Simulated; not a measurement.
# Magnetic state of GdRh2 from several starts, part 2 of 2

A self-consistent run ends on one state, which hangs on the start. Several orders of GdRh2 are therefore started and their energies compared.

Plane-wave spin-polarised DFT; first run at PBEsol with U = 6 eV on Gd f; each input names its own settings.

So far, largest site moment (μB): step 2 (run 1 (ferro ++)) 7.11; step 3 (start 2: antiferro +−) 7.08; step 4 (start 3: antiferro q=(0,0,1/2) +−+−) 7.08.

In doubt: warnings of the run leave room for a lower electronic state (steps 5, 6), so energies may not be the lowest and differences between runs may mislead.

**5. Order 4, typed as antiferro q=(0,0,1/2) +−−+**

Level of this step: PBEsol with U = 6 eV on Gd f; plane-wave spin-polarised DFT, collinear, default PAW files, self-consistent single point.

A self-consistent run from these starting moments shows which magnetic state they lead to.

The cell is doubled to 12 atoms to hold this order.

Input file input.yaml:

```yaml
crystal:
  lattice:
    - [0.0, 3.7656692826, 3.7656692826]
    - [3.7656692826, 0.0, 3.7656692826]
    - [7.5313385652, 7.5313385652, 0.0]
  atoms:
    - { symbol: Gd, position: [0.75, 0.75, 0.375], spin: 7.0 }
    - { symbol: Gd, position: [0.75, 0.75, 0.875], spin: -7.0 }
    - { symbol: Gd, position: [0.5, 0.5, 0.25], spin: -7.0 }
    - { symbol: Gd, position: [0.5, 0.5, 0.75], spin: 7.0 }
    - { symbol: Rh, position: [0.125, 0.125, 0.3125] }
    - { symbol: Rh, position: [0.125, 0.125, 0.8125] }
    - { symbol: Rh, position: [0.125, 0.625, 0.0625] }
    - { symbol: Rh, position: [0.125, 0.625, 0.5625] }
    - { symbol: Rh, position: [0.125, 0.125, 0.0625] }
    - { symbol: Rh, position: [0.125, 0.125, 0.5625] }
    - { symbol: Rh, position: [0.625, 0.125, 0.0625] }
    - { symbol: Rh, position: [0.625, 0.125, 0.5625] }
magnetization:
  spin_polarized: true
kpoints:
  mp_grid: { grid: [8, 8, 4] }
hamiltonian:
  xc: pbesol
  hubbard:
    sites: [{ species: Gd, l: f, u_eff: 6.0 }]
    projectors: ortho-atomic
scf:
  occupations: { method: fermi_dirac, width: 0.15 }
checkpoint:
  write: ground.run
  compress: false
  write_wavefunctions: false
  write_every: 100000
```

Launch:

```sh
$ dft run input.yaml --threads 4 --pin off --max-ram 15360MiB --backend cpu --events-out ev --progress --plain --runs-dir out
```

Numbers of over 12 decimals in the logs are rounded to 6 here.

The program printed:

```text
[...]
Crystal: 12 atoms, lattice volume = 213.593 Å³
Basis set: ecut = 420 eV, 4145 PW (Γ)
Bands: 144, of which v1, the nominal top of the filled ones, is band 104 counted from 1 (103 counted from 0)
Symmetry: 12 space group operations
[...]
k-points: 35 of 256
[...]
Free energy (F): -87629.579245 eV
[...]
Internal energy: -87628.936676 eV  (E = F + TS)
E sigma→0 (E₀):  -87629.257961 eV
Entropy (-TS):   -0.642569 eV (-53.547 meV/atom)
Fermi energy:    18.963768 eV
[...]
Occupation matrices written to <dir>
[key lines of the parts left out:]
SCF converged after 19 iterations (11 of them in the search for the orbital order of the open f shells)
Magnetization: 0.0000 μB (104.0000 up, 104.0000 down)
```

Elapsed: 2.7 min, on 4 threads of Arm Neoverse V1, shared host; peak memory 2.2 GiB.

The run ends antiferromagnetic, with moments up to 7.08 μB, 3.28 meV an atom above the first run in free energy.

**6. Run 5 (antiferro q=(0,1/2,1/2) +−+−)**

A self-consistent run from these starting moments shows which magnetic state they lead to.

This order needs a doubled cell of 12 atoms.

This run holds the same structure in another cell (b 5.325 → 10.651 Å, c 10.651 → 9.224 Å, α 60.0 → 30.0°, β 60.0 → 54.7°).

input.yaml, the sections that differ from step 5:

```yaml
crystal:
  lattice:
    - [0.0, 3.7656692826, 3.7656692826]
    - [7.5313385652, 0.0, 7.5313385652]
    - [7.5313385652, 3.7656692826, 3.7656692826]
  atoms:
    - { symbol: Gd, position: [0.75, 0.0, 0.75], spin: 7.0 }
    - { symbol: Gd, position: [0.75, 0.5, 0.75], spin: -7.0 }
    - { symbol: Gd, position: [0.5, 0.0, 0.5], spin: 7.0 }
    - { symbol: Gd, position: [0.5, 0.5, 0.5], spin: -7.0 }
    - { symbol: Rh, position: [0.125, 0.75, 0.625] }
    - { symbol: Rh, position: [0.125, 0.25, 0.625] }
    - { symbol: Rh, position: [0.125, 0.25, 0.125] }
    - { symbol: Rh, position: [0.125, 0.75, 0.125] }
    - { symbol: Rh, position: [0.125, 0.0, 0.125] }
    - { symbol: Rh, position: [0.125, 0.5, 0.125] }
    - { symbol: Rh, position: [0.625, 0.0, 0.125] }
    - { symbol: Rh, position: [0.625, 0.5, 0.125] }
kpoints:
  mp_grid: { grid: [8, 4, 8] }
# magnetization, hamiltonian, scf, checkpoint: as in step 5
```

The program printed:

```text
[...]
Free energy (F): -87629.575345 eV
[...]
Internal energy: -87628.934380 eV  (E = F + TS)
E sigma→0 (E₀):  -87629.254863 eV
Entropy (-TS):   -0.640965 eV (-53.414 meV/atom)
Fermi energy:    18.966873 eV
[...]
Occupation matrices written to <dir>
[key lines of the parts left out:]
SCF converged after 18 iterations (9 of them in the search for the orbital order of the open f shells)
Magnetization: -0.0000 μB (104.0000 up, 104.0000 down)
```

Run time: 4.3 min. Hardware: 4 threads; peak memory 3.2 GiB; 17 min of CPU time.

The run ends antiferromagnetic, with moments up to 7.08 μB, 3.60 meV an atom above the first run in free energy.

**7. Energies of the orders**

Lowest of the starts tried; no proof of the ground state. Ranking, by row:

```
                 typed order        final state  order kept  energy over the lowest (meV an atom)  energy (meV a magnetic atom)  largest moment (μB)  net moment (μB a cell)  atoms
                    ferro ++      ferromagnetic         yes                                     0                             0                7.114                   14.07      6
  antiferro q=(0,0,1/2) +--+  antiferromagnetic         yes                                 3.279                         9.836                7.081                       0     12
  antiferro q=(0,0,1/2) +-+-  antiferromagnetic         yes                                 3.294                         9.883                7.084                       0     12
antiferro q=(0,1/2,1/2) +-+-  antiferromagnetic         yes                                 3.604                         10.81                 7.08                       0     12
                antiferro +-  antiferromagnetic         yes                                 4.107                         12.32                7.077                       0      6
```

**8. Do the couplings give these energies?**

Couplings from a run on the lowest state (constrained moments), the nearest shells, then any above a tenth of the largest J:

```
 pair  distance (Å)  mean J (meV)  range within the shell (meV)
Gd–Gd          3.26         0.936                             0
Gd–Gd          5.33         0.283                             0
Gd–Gd          6.24         0.257                             0
Gd–Gd          7.53        0.0238                             0
Gd–Gd          8.21       -0.0029                             0
Gd–Gd          9.22       0.00666                             0
Gd–Gd          9.78       0.00705                             0
Gd–Gd         10.65      -0.00159                             0
```

With E = −Σ J e·e over ordered pairs, summed pair by pair out to 11.14 Å, the orders cost (meV a magnetic atom):

```
                 typed order  self-consistent  from the couplings
                    ferro ++              0.0                 0.0
  antiferro q=(0,0,1/2) +--+              9.8                10.9
  antiferro q=(0,0,1/2) +-+-              9.9                10.4
antiferro q=(0,1/2,1/2) +-+-             10.8                11.5
                antiferro +-             12.3                13.6
```

**9. Results**

```
lowest state found                : ferromagnetic (typed ferro ++)
largest site moment in that state : 7.11 μB
net moment a cell in that state   : 14.1 μB
next state                        : antiferromagnetic, 9.84 meV a magnetic atom higher
```

In words: Of the runs that finished, the ferromagnetic state from the start «ferro ++» lies lowest, with moments up to 7.11 μB, 9.8 meV a magnetic atom below the next, an antiferromagnetic state. The moments on Gd change by no more than 1 % between the orders, so they keep their size. The couplings rank the orders otherwise than the self-consistent runs; why was not tested.

Caveats: Only free energies at a smearing of 0.15 eV are compared; with states at the Fermi level the differences shift at zero width. Only 5 distinct end states were reached, which is no proof of the ground state: further patterns and wavevectors are not in the ranking. The cell is a computed entry of a database, at its computed volume; whether it is the phase that this substance takes at low temperature was not checked, so the results belong to this structure alone. The 4f shell is half filled, so it carries no orbital moment to first order.

[Logs and program files are shortened in this print: banners, set-up blocks, solver, clock and traceback lines can be left out without a mark of their own.]

[Logs are printed without paths, hosts, clocks, repeated set-up lines and the standing remarks that a program may print on its own settings, such as how far it seeks lower states.]

[Hosts, paths, dates, database ids (printed as entryN), source tags and the programs' standing remarks are cut or masked in the printed files.]

[Where a cell is said to come from a database of computed structures, the database is the Materials Project.]
